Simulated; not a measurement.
# Quasiparticle gap of InSe (layers cut from the bulk crystal)

Aim: the quasiparticle gap of InSe (layers cut from the bulk crystal), starting from PBE.

Program: an electronic-structure code. Level of theory: PBE, then G0W0 on it, plane waves, PAW. Results are calculated unless marked as measured.

## (1) Set-up

The cell holds 12 atoms: 6 Se and 6 In. Its edges and angles: a = 4.047 Å, b = 4.047 Å, c = 73.900 Å, α = 90.0°, β = 90.0°, γ = 120.0°. It derives from InSe. Regions: layer 1, 4 atoms (2 Se and 2 In); layer 2, 4 atoms (2 Se and 2 In); layer 3, 4 atoms (2 Se and 2 In). Vacuum lies along c.

The start is a generated structure, not a measured one. At the settings of the band run the largest force is still 0.08 eV/Å. The default PAW set here is soft_2. Its files were made with PBE. The Coulomb interaction is cut off across the vacuum.

## (2) Relaxation

A relaxation at this level of theory: leftover forces would pass straight into the levels.

This step: DFT, PBE-D3(BJ), plane waves, PAW.

input.yaml

```yaml
crystal:
  lattice:
    - [4.0473293151, 0.0, 0.0]
    - [-2.0236646575, 3.5050900044, 0.0]
    - [0.0, 0.0, 73.9]
  atoms:
    - { symbol: Se, position: [0.33333333, 0.66666666, 0.3419528474] }
    - { symbol: In, position: [0.66666667, 0.33333334, 0.358956825] }
    - { symbol: In, position: [0.66666667, 0.33333334, 0.3967662489] }
    - { symbol: Se, position: [0.33333333, 0.66666666, 0.4137702264] }
    - { symbol: Se, position: [0.66666667, 0.33333334, 0.4640874548] }
    - { symbol: In, position: [0.0, 0.0, 0.4810945082] }
    - { symbol: In, position: [0.0, 0.0, 0.5189054918] }
    - { symbol: Se, position: [0.66666667, 0.33333334, 0.5359125452] }
    - { symbol: Se, position: [0.33333333, 0.66666666, 0.5862297736] }
    - { symbol: In, position: [0.66666667, 0.33333334, 0.6032337511] }
    - { symbol: In, position: [0.66666667, 0.33333334, 0.641043175] }
    - { symbol: Se, position: [0.33333333, 0.66666666, 0.6580471526] }
  periodic: [true, true, false]
kpoints:
  mp_grid: { grid: [6, 6, 1] }
hamiltonian:
  xc: pbe
  dispersion: d3bj
scf:
  occupations: { method: fermi_dirac, width: 0.02 }
relax:
  f_tol: 0.01
  max_steps: 100
  cell: {}
```

Started as:

```
$ dft run input.yaml --threads 3 --pin off --max-ram 92160MiB --backend cuda --events-out ev --progress --plain --runs-dir out --devices 1 --max-vram 13GiB
```

Numbers of over 12 decimals in the logs are rounded to 6 here.

What it wrote:

```text
GPUs: using 1 of 1 available (devices: 1).
Engine: dft, x86_64-unknown-linux-gnu
Pseudopotentials: kind: paw
Pseudopotential: Se, paw, valence charge 16, recommended cutoff 420 eV (normal), Se.paw
Pseudopotential: In, paw, valence charge 13, recommended cutoff 420 eV (normal), In.paw
Functional definition: PBE
  parameter kappa = 0.804
  parameter beta = 0.066725
  exchange = pbe_x(kappa = kappa, mu = beta*pi^2/3)
  correlation = pbe_c(beta = beta)
device memory: the entry about to start is reckoned to put 6.8 GiB on a device that reports 40.8 GiB free (of which the cap on the GPU budget leaves the run 13.0 GiB)
GPU FFT provider: cuFFT
GPU libraries: cuBLAS 13.8.2, cuFFT 12.4.0, cuSOLVER 12.3.4
Crystal: 12 atoms, lattice volume = 1048.364 Å³
Basis set: ecut = 420 eV, 20515 PW (Γ), exchange–correlation on 60×60×1000 points (8 copies of the dense FFT grid, shifted against one another)
Bands: 105, of which v1, the nominal top of the filled ones, is band 87 counted from 1 (86 counted from 0)
Symmetry: 12 space group operations
Space group: P-6m2 (ITA 187), of the structure as read, at distance tolerance 1.0e-4 Å
k-points: 7 of 36 (time reversal used)
Non-local potential: Se, projectors of the file, l = 0: 2, l = 1: 2, l = 2: 3, l = 3: 1
Non-local potential: In, projectors of the file, l = 0: 2, l = 1: 2, l = 2: 2, l = 3: 2
PAW form: soft (Blöchl's): semilocal exchange-correlation on the pseudo side does not see the compensation charge
PAW one-centre angular grid: Se, 590 points (default); XC on 64 Gauss nodes
PAW one-centre angular grid: In, 590 points (default); XC on 64 Gauss nodes
Initial density: superposition of atomic densities (neutral atoms: chi_scale 0, normalization atom), corrected by the library's trained network
Initial wavefunctions: pseudopotential atomic-orbital guess
GPU buffer pool allocated for 450000 grid points (all kernels)
GPU transforms: local potential and band sums: pruned to the plane-wave sphere, on 27×27×500
Functional: x = pbe(κ = 0.804, μ = 0.219515), c = pbe(β = 0.066725)
SCF iter   1: F=—  HF=-66410.812604 eV  |F-HF|=—  |Δ(HF+E_count)|=         —  Δρ=1.13e-3  dr2=4.19e-2  ethr=1.77e-3  ⟨swp⟩=9.1  Hψ=3463  notcnv=0  defer=14
preconditioner: auto → Resta (q_TF=auto, 2.023 Å⁻¹)  ε∞=1.8  [insulator: Δε(μ)=1.016 eV  Ē_g=13.871 eV  σ=0.020 eV  W_gap=1.00  n_scr=184 (ndim 8)  ℏωp=12.2 eV  f_vac=0.644  D(μ)=0.00/eV (n_scr^D=0)  ε∞_Penn≈1.8  vacuum switching on, ρ_ref=1.4e-2 e/Å³]
SCF iter   2: F=—  HF=-66410.815897 eV  |F-HF|=—  |Δ(HF+E_count)|=   3.29e-3  Δρ=7.60e-4  dr2=7.60e-2  ethr=2.41e-5  ⟨swp⟩=3.6  Hψ=1476  notcnv=0  defer=81
SCF iter   3: F=—  HF=-66410.809772 eV  |F-HF|=—  |Δ(HF+E_count)|=   6.12e-3  Δρ=3.90e-4  dr2=1.30e-2  ethr=2.41e-5  ⟨swp⟩=2.3  Hψ=804  notcnv=0  defer=81
SCF iter   4: F=—  HF=-66410.809289 eV  |F-HF|=—  |Δ(HF+E_count)|=   4.83e-4  Δρ=1.91e-4  dr2=5.75e-4  ethr=7.49e-6  ⟨swp⟩=2.9  Hψ=863  notcnv=0  defer=81
SCF iter   5: F=—  HF=-66410.808664 eV  |F-HF|=—  |Δ(HF+E_count)|=   6.26e-4  Δρ=7.78e-5  dr2=8.77e-5  ethr=3.30e-7  ⟨swp⟩=3.0  Hψ=1143  notcnv=0  defer=81
SCF iter   6: F=—  HF=-66410.809309 eV  |F-HF|=—  |Δ(HF+E_count)|=   6.46e-4  Δρ=3.18e-5  dr2=1.43e-5  ethr=5.04e-8  ⟨swp⟩=2.9  Hψ=1310  notcnv=0  defer=81
SCF iter   7: F=—  HF=-66410.809313 eV  |F-HF|=—  |Δ(HF+E_count)|=   3.11e-6  Δρ=1.15e-5  dr2=2.05e-6  ethr=8.19e-9  ⟨swp⟩=2.7  Hψ=1226  notcnv=0  defer=81
SCF iter   8: F=—  HF=-66410.809313 eV  |F-HF|=—  |Δ(HF+E_count)|=   5.33e-7  Δρ=2.84e-6  dr2=4.12e-7  ethr=1.18e-9  ⟨swp⟩=3.0  Hψ=1377  notcnv=0  defer=81
SCF iter   9: F=-66410.809313 eV  HF=-66410.809313 eV  |F-HF|=4.71e-8  |Δ(HF+E_count)|=   4.59e-8  Δρ=1.46e-6  dr2=7.05e-8  ethr=5.75e-11  ⟨swp⟩=6.0  Hψ=2687  notcnv=0
SCF 1 converged in 9 iterations: F = -66410.809313 eV  dr2 = 7.05e-8
  greatest PAW one-centre occupation: 1.000 electrons in one spin orbital (limit 2), on the Se atom at site 4 (counted from 0), in its partial waves of l = 2
relax step   1: F+E_penalty+E_count = -66410.80931299 eV  Δ(F+E_penalty+E_count) = +0.000e0 eV  max|allowed force component| = 2.465e-1 eV/Å  Δτ_max = 0.0000 Å  P = +0.160 N/m  Ω = 1048.364 Å³  fix = [c, alpha, beta]  reactions: c +0.000 N/m  (9 SCF iters, dr2 threshold 1.00e-7 eV, accepted)
[... from here on, the SCF cycles and remarks between the steps are left out ...]
relax step   2: F+E_penalty+E_count = -66410.82023892 eV  Δ(F+E_penalty+E_count) = -1.093e-2 eV  max|allowed force component| = 3.215e-1 eV/Å  Δτ_max = 0.1915 Å  P = -1.810 N/m  Ω = 1030.919 Å³  energy of the carried Pulay correction = +1.106e-3 eV  fix = [c, alpha, beta]  reactions: c -0.000 N/m  (9 SCF iters, dr2 threshold 1.20e-6 eV, accepted)
relax step   3: F+E_penalty+E_count = -66410.89444567 eV  Δ(F+E_penalty+E_count) = -7.421e-2 eV  max|allowed force component| = 4.963e-2 eV/Å  Δτ_max = 0.1937 Å  P = -0.350 N/m  Ω = 1035.356 Å³  energy of the carried Pulay correction = +8.219e-4 eV  fix = [c, alpha, beta]  reactions: c -0.000 N/m  (9 SCF iters, dr2 threshold 1.20e-6 eV, accepted)
relax step   4: F+E_penalty+E_count = -66410.92850497 eV  Δ(F+E_penalty+E_count) = -3.406e-2 eV  max|allowed force component| = 3.767e-2 eV/Å  Δτ_max = 0.1951 Å  P = +0.259 N/m  Ω = 1034.638 Å³  energy of the carried Pulay correction = +8.678e-4 eV  fix = [c, alpha, beta]  reactions: c +0.000 N/m  (10 SCF iters, dr2 threshold 1.54e-7 eV, accepted)
relax step   5: F+E_penalty+E_count = -66410.95015862 eV  Δ(F+E_penalty+E_count) = -2.165e-2 eV  max|allowed force component| = 2.224e-2 eV/Å  Δτ_max = 0.1944 Å  P = +0.304 N/m  Ω = 1036.508 Å³  energy of the carried Pulay correction = +7.484e-4 eV  fix = [c, alpha, beta]  reactions: c +0.000 N/m  (10 SCF iters, dr2 threshold 8.87e-8 eV, accepted)
relax step   6: F+E_penalty+E_count = -66410.95347061 eV  Δ(F+E_penalty+E_count) = -3.312e-3 eV  max|allowed force component| = 1.491e-2 eV/Å  Δτ_max = 0.1518 Å  P = +0.147 N/m  Ω = 1041.030 Å³  energy of the carried Pulay correction = +4.613e-4 eV  fix = [c, alpha, beta]  reactions: c +0.000 N/m  (10 SCF iters, dr2 threshold 3.09e-8 eV, accepted)
relax step   7: F+E_penalty+E_count = -66410.95410205 eV  Δ(F+E_penalty+E_count) = -6.314e-4 eV  max|allowed force component| = 3.422e-3 eV/Å  Δτ_max = 0.0399 Å  P = +0.045 N/m  Ω = 1041.662 Å³  energy of the carried Pulay correction = +4.213e-4 eV  fix = [c, alpha, beta]  reactions: c +0.000 N/m  (9 SCF iters, dr2 threshold 1.39e-8 eV, accepted)
relax step   8: F+E_penalty+E_count = -66410.95365099 eV  Δ(F+E_penalty+E_count) = +4.511e-4 eV  max|allowed force component| = 3.402e-3 eV/Å  Δτ_max = 0.0000 Å  P = +0.045 N/m  Ω = 1041.662 Å³  fix = [c, alpha, beta]  reactions: c +0.000 N/m  stress off target by 4.50e-2 N/m on what of the cell is left free  SCF on the basis re-selected at this cell (its energy is not comparable with the rows above)  (7 SCF iters)
basis re-selected at this cell: Δ(F+E_penalty+E_count) = +4.511e-4 eV, ΔP = -0.000 N/m vs the last step (what re-selecting the basis moved, of the pressure what is left beyond the Pulay correction that the steps carried, after the strain that the cell walked since its last selection, with what the two solves' SCF thresholds leave and, on support functions, any second-order correction that the steps lacked; it is no measure of the basis error at this ecutwfc). The dense FFT grid was sized anew with the basis: this SCF ran on 27×27×500 points, the steps before it on 30×30×500, so part of this shift can come from that change (see relax.cell in the input reference). [rest of the remark cut]
SCF converged after 7 iterations
Free energy (F): -66410.953651 eV
Harris-Foulkes:  -66410.953651 eV  (|F-HF|=1.46e-11)
Internal energy: -66410.953651 eV  (E = F + TS)
E sigma→0 (E₀):  -66410.953651 eV
Fermi energy:    -5.109161 eV
--- Per-component energies (eV) ---
  E_band       = -4909.517137
  E_kinetic    = 2166.624034
  E_local      = -2010171.998125  (includes V_loc(G=0)·N_el)
  E_nonlocal   = -1371.172224
  E_hartree    = 1003078.710210
  E_xc         = -1915.471883
  E_vxc        = -1182.526074  (∫ρ·V_xc dr)
  E_paw        = -36398.214430  (= ΣΔE_a)
  E_vpaw       = -507.861779  (= ΣTr[D̂ρ^β])
  E_aug_tail   = -0.003455  (compensation charges beyond the density's cutoff)
  E_ewald      = 978203.844791
  E_disp       = -3.272568  (pairwise vdW)
  E_smearing   = -0.000000  (= −TS)
  E_closure    = -0.000000  (closes the sum)
  Σ components = -66410.953651   (vs F -66410.953651, Δ=0.00e0)
--- Forces (eV/Å), atoms counted from 1 ---
  atom   1  Se     0.00000000     0.00000000     0.00034925
  atom   2  In     0.00000000    -0.00000000    -0.00275596
  atom   3  In    -0.00000000    -0.00000000     0.00235724
  atom   4  Se     0.00000000     0.00000000     0.00151111
  atom   5  Se     0.00000000     0.00000000    -0.00267247
  atom   6  In     0.00000000    -0.00000000    -0.00340235
  atom   7  In    -0.00000000    -0.00000000     0.00340235
  atom   8  Se     0.00000000     0.00000000     0.00267247
  atom   9  Se     0.00000000     0.00000000    -0.00151111
  atom  10  In     0.00000000    -0.00000000    -0.00235724
  atom  11  In     0.00000000    -0.00000000     0.00275596
  atom  12  Se     0.00000000     0.00000000    -0.00034925
  max |Σ_I F_I| component: 3.24e-17 eV/Å
--- 2D stress c σ (N/m, compression-positive) ---
        0.045020      -0.000000       0.000000
       -0.000000       0.045020       0.000000
        0.000000       0.000000       0.000000
  P = ½ c Tr σ = 0.0450 N/m
--- Band table (eV; the first three rows and the last of 7) ---
  k-point 0: bands = [... 83 lower, -6.3550, -6.3550, -6.0890, -5.5384, -4.6965, -4.1492, -3.7291, -3.1745, ... 14 higher]
  k-point 1: bands = [... 83 lower, -6.5941, -6.2063, -5.8835, -5.5692, -3.6056, -3.4457, -3.2570, -2.5364, ... 14 higher]
  k-point 2: bands = [... 83 lower, -7.0306, -6.4531, -6.3525, -6.2370, -3.6815, -3.6727, -3.4245, -3.4053, ... 14 higher]
  k-point 6: bands = [... 83 lower, -7.2453, -7.0905, -6.9740, -6.8617, -3.5441, -3.4294, -3.4049, -2.9373, ... 14 higher]
  ° read free of the cell's end (the report's vacuum.weakly_bound_levels)
--- Relaxed structure (7 steps of the walk, 7 accepted, 1 SCFs on fresh bases) ---
  F+E_penalty+E_count = -66410.95365099 eV   max|allowed force component| = 3.402e-3 eV/Å   (the final SCF, on the basis selected at the relaxed cell)
  cell:  # Å, volume = 1041.6622 Å³
    - [4.034372, -2.877504467843803e-11, 0.0]
    - [-2.017186, 3.493868, 0.0]
    - [0.0, 0.0, 73.9]
  atoms:
    - { symbol: Se, position: [0.333333, 0.666667, 0.351137] }
    - { symbol: In, position: [0.666667, 0.333333, 0.368596] }
    - { symbol: In, position: [0.666667, 0.333333, 0.406402] }
    - { symbol: Se, position: [0.333333, 0.666667, 0.423807] }
    - { symbol: Se, position: [0.666667, 0.333333, 0.463742] }
    - { symbol: In, position: [7.709882069497996e-18, 3.3923481353945367e-17, 0.481108] }
    - { symbol: In, position: [7.709882069497996e-18, 3.3923481353945367e-17, 0.518892] }
    - { symbol: Se, position: [0.666667, 0.333333, 0.536258] }
    - { symbol: Se, position: [0.333333, 0.666667, 0.576193] }
    - { symbol: In, position: [0.666667, 0.333333, 0.593598] }
    - { symbol: In, position: [0.666667, 0.333333, 0.631404] }
    - { symbol: Se, position: [0.333333, 0.666667, 0.648863] }
```

Wall time 31 s (1 × NVIDIA H100 80GB HBM3 (shared by 6 runs) with 3 threads of AMD EPYC 7R13 (Zen 3), shared host); peak memory 1.2 GiB.

Step by step:

```tsv
step	energy less that of the first step (eV)	largest force component (eV/Å)	volume (Å³)
1	0.0000	0.2465	1048.36
2	-0.0109	0.3215	1030.92
3	-0.0851	0.0496	1035.36
4	-0.1192	0.0377	1034.64
5	-0.1408	0.0222	1036.51
6	-0.1442	0.0149	1041.03
7	-0.1448	0.0034	1041.66
8*	-0.1443	0.0034	1041.66
```

Relaxation steps marked * repeat the geometry before them on a plane-wave basis chosen anew for their cell, so energy and pressure can jump there.

Forces are held to the 12 operations that the run works with; a distortion that breaks them can't arise in this run.

```tsv
cell as run	before	after	change
a (Å)	4.047	4.034	-0.3 %
b (Å)	4.047	4.034	-0.3 %
```

The atoms that moved most (Å, along periodic axes as changes of fractional coordinates times the final cell, across vacuum about the mean position):

```tsv
atom	dx	dy	dz	length
Se9	0.000	0.000	-0.742	0.742
Se4	0.000	0.000	0.742	0.742
In11	0.000	0.000	-0.712	0.712
In2	0.000	0.000	0.712	0.712
In10	0.000	0.000	-0.712	0.712
In3	0.000	0.000	0.712	0.712
Se12	0.000	0.000	-0.679	0.679
Se1	0.000	0.000	0.679	0.679
```

The relaxed structure:

```cif
data_structure
_symmetry_space_group_name_H-M 'P 1'
_symmetry_Int_Tables_number 1
_cell_length_a 4.0344
_cell_length_b 4.0344
_cell_length_c 73.9000
_cell_angle_alpha 90.000
_cell_angle_beta 90.000
_cell_angle_gamma 120.000
_cell_volume 1041.66
loop_
_atom_site_label
_atom_site_type_symbol
_atom_site_fract_x
_atom_site_fract_y
_atom_site_fract_z
_atom_site_occupancy
Se1 Se 0.33333 0.66667 0.35114 1
In2 In 0.66667 0.33333 0.36860 1
In3 In 0.66667 0.33333 0.40640 1
Se4 Se 0.33333 0.66667 0.42381 1
Se5 Se 0.66667 0.33333 0.46374 1
In6 In 0.00000 0.00000 0.48111 1
In7 In 0.00000 0.00000 0.51889 1
Se8 Se 0.66667 0.33333 0.53626 1
Se9 Se 0.33333 0.66667 0.57619 1
In10 In 0.66667 0.33333 0.59360 1
In11 In 0.66667 0.33333 0.63140 1
Se12 Se 0.33333 0.66667 0.64886 1
```

[end of part 1 of 3]

[Paths, hosts, dates, memory and timing lines, banners, echoed tables and standing remarks are left out of the program output.]

[Logs are printed without paths, hosts, clocks, repeated set-up lines and the standing remarks that a program may print on its own settings, such as how far it seeks lower states.]

[Runs of the session that timed out or met a known fault of the program may be left out.]

[Cells called generated may have been cut or substituted from an entry of the Crystallography Open Database or the Materials Project.]

[Hosts, paths, dates, database ids (printed as entryN), source tags and the programs' standing remarks are cut or masked in the printed files.]
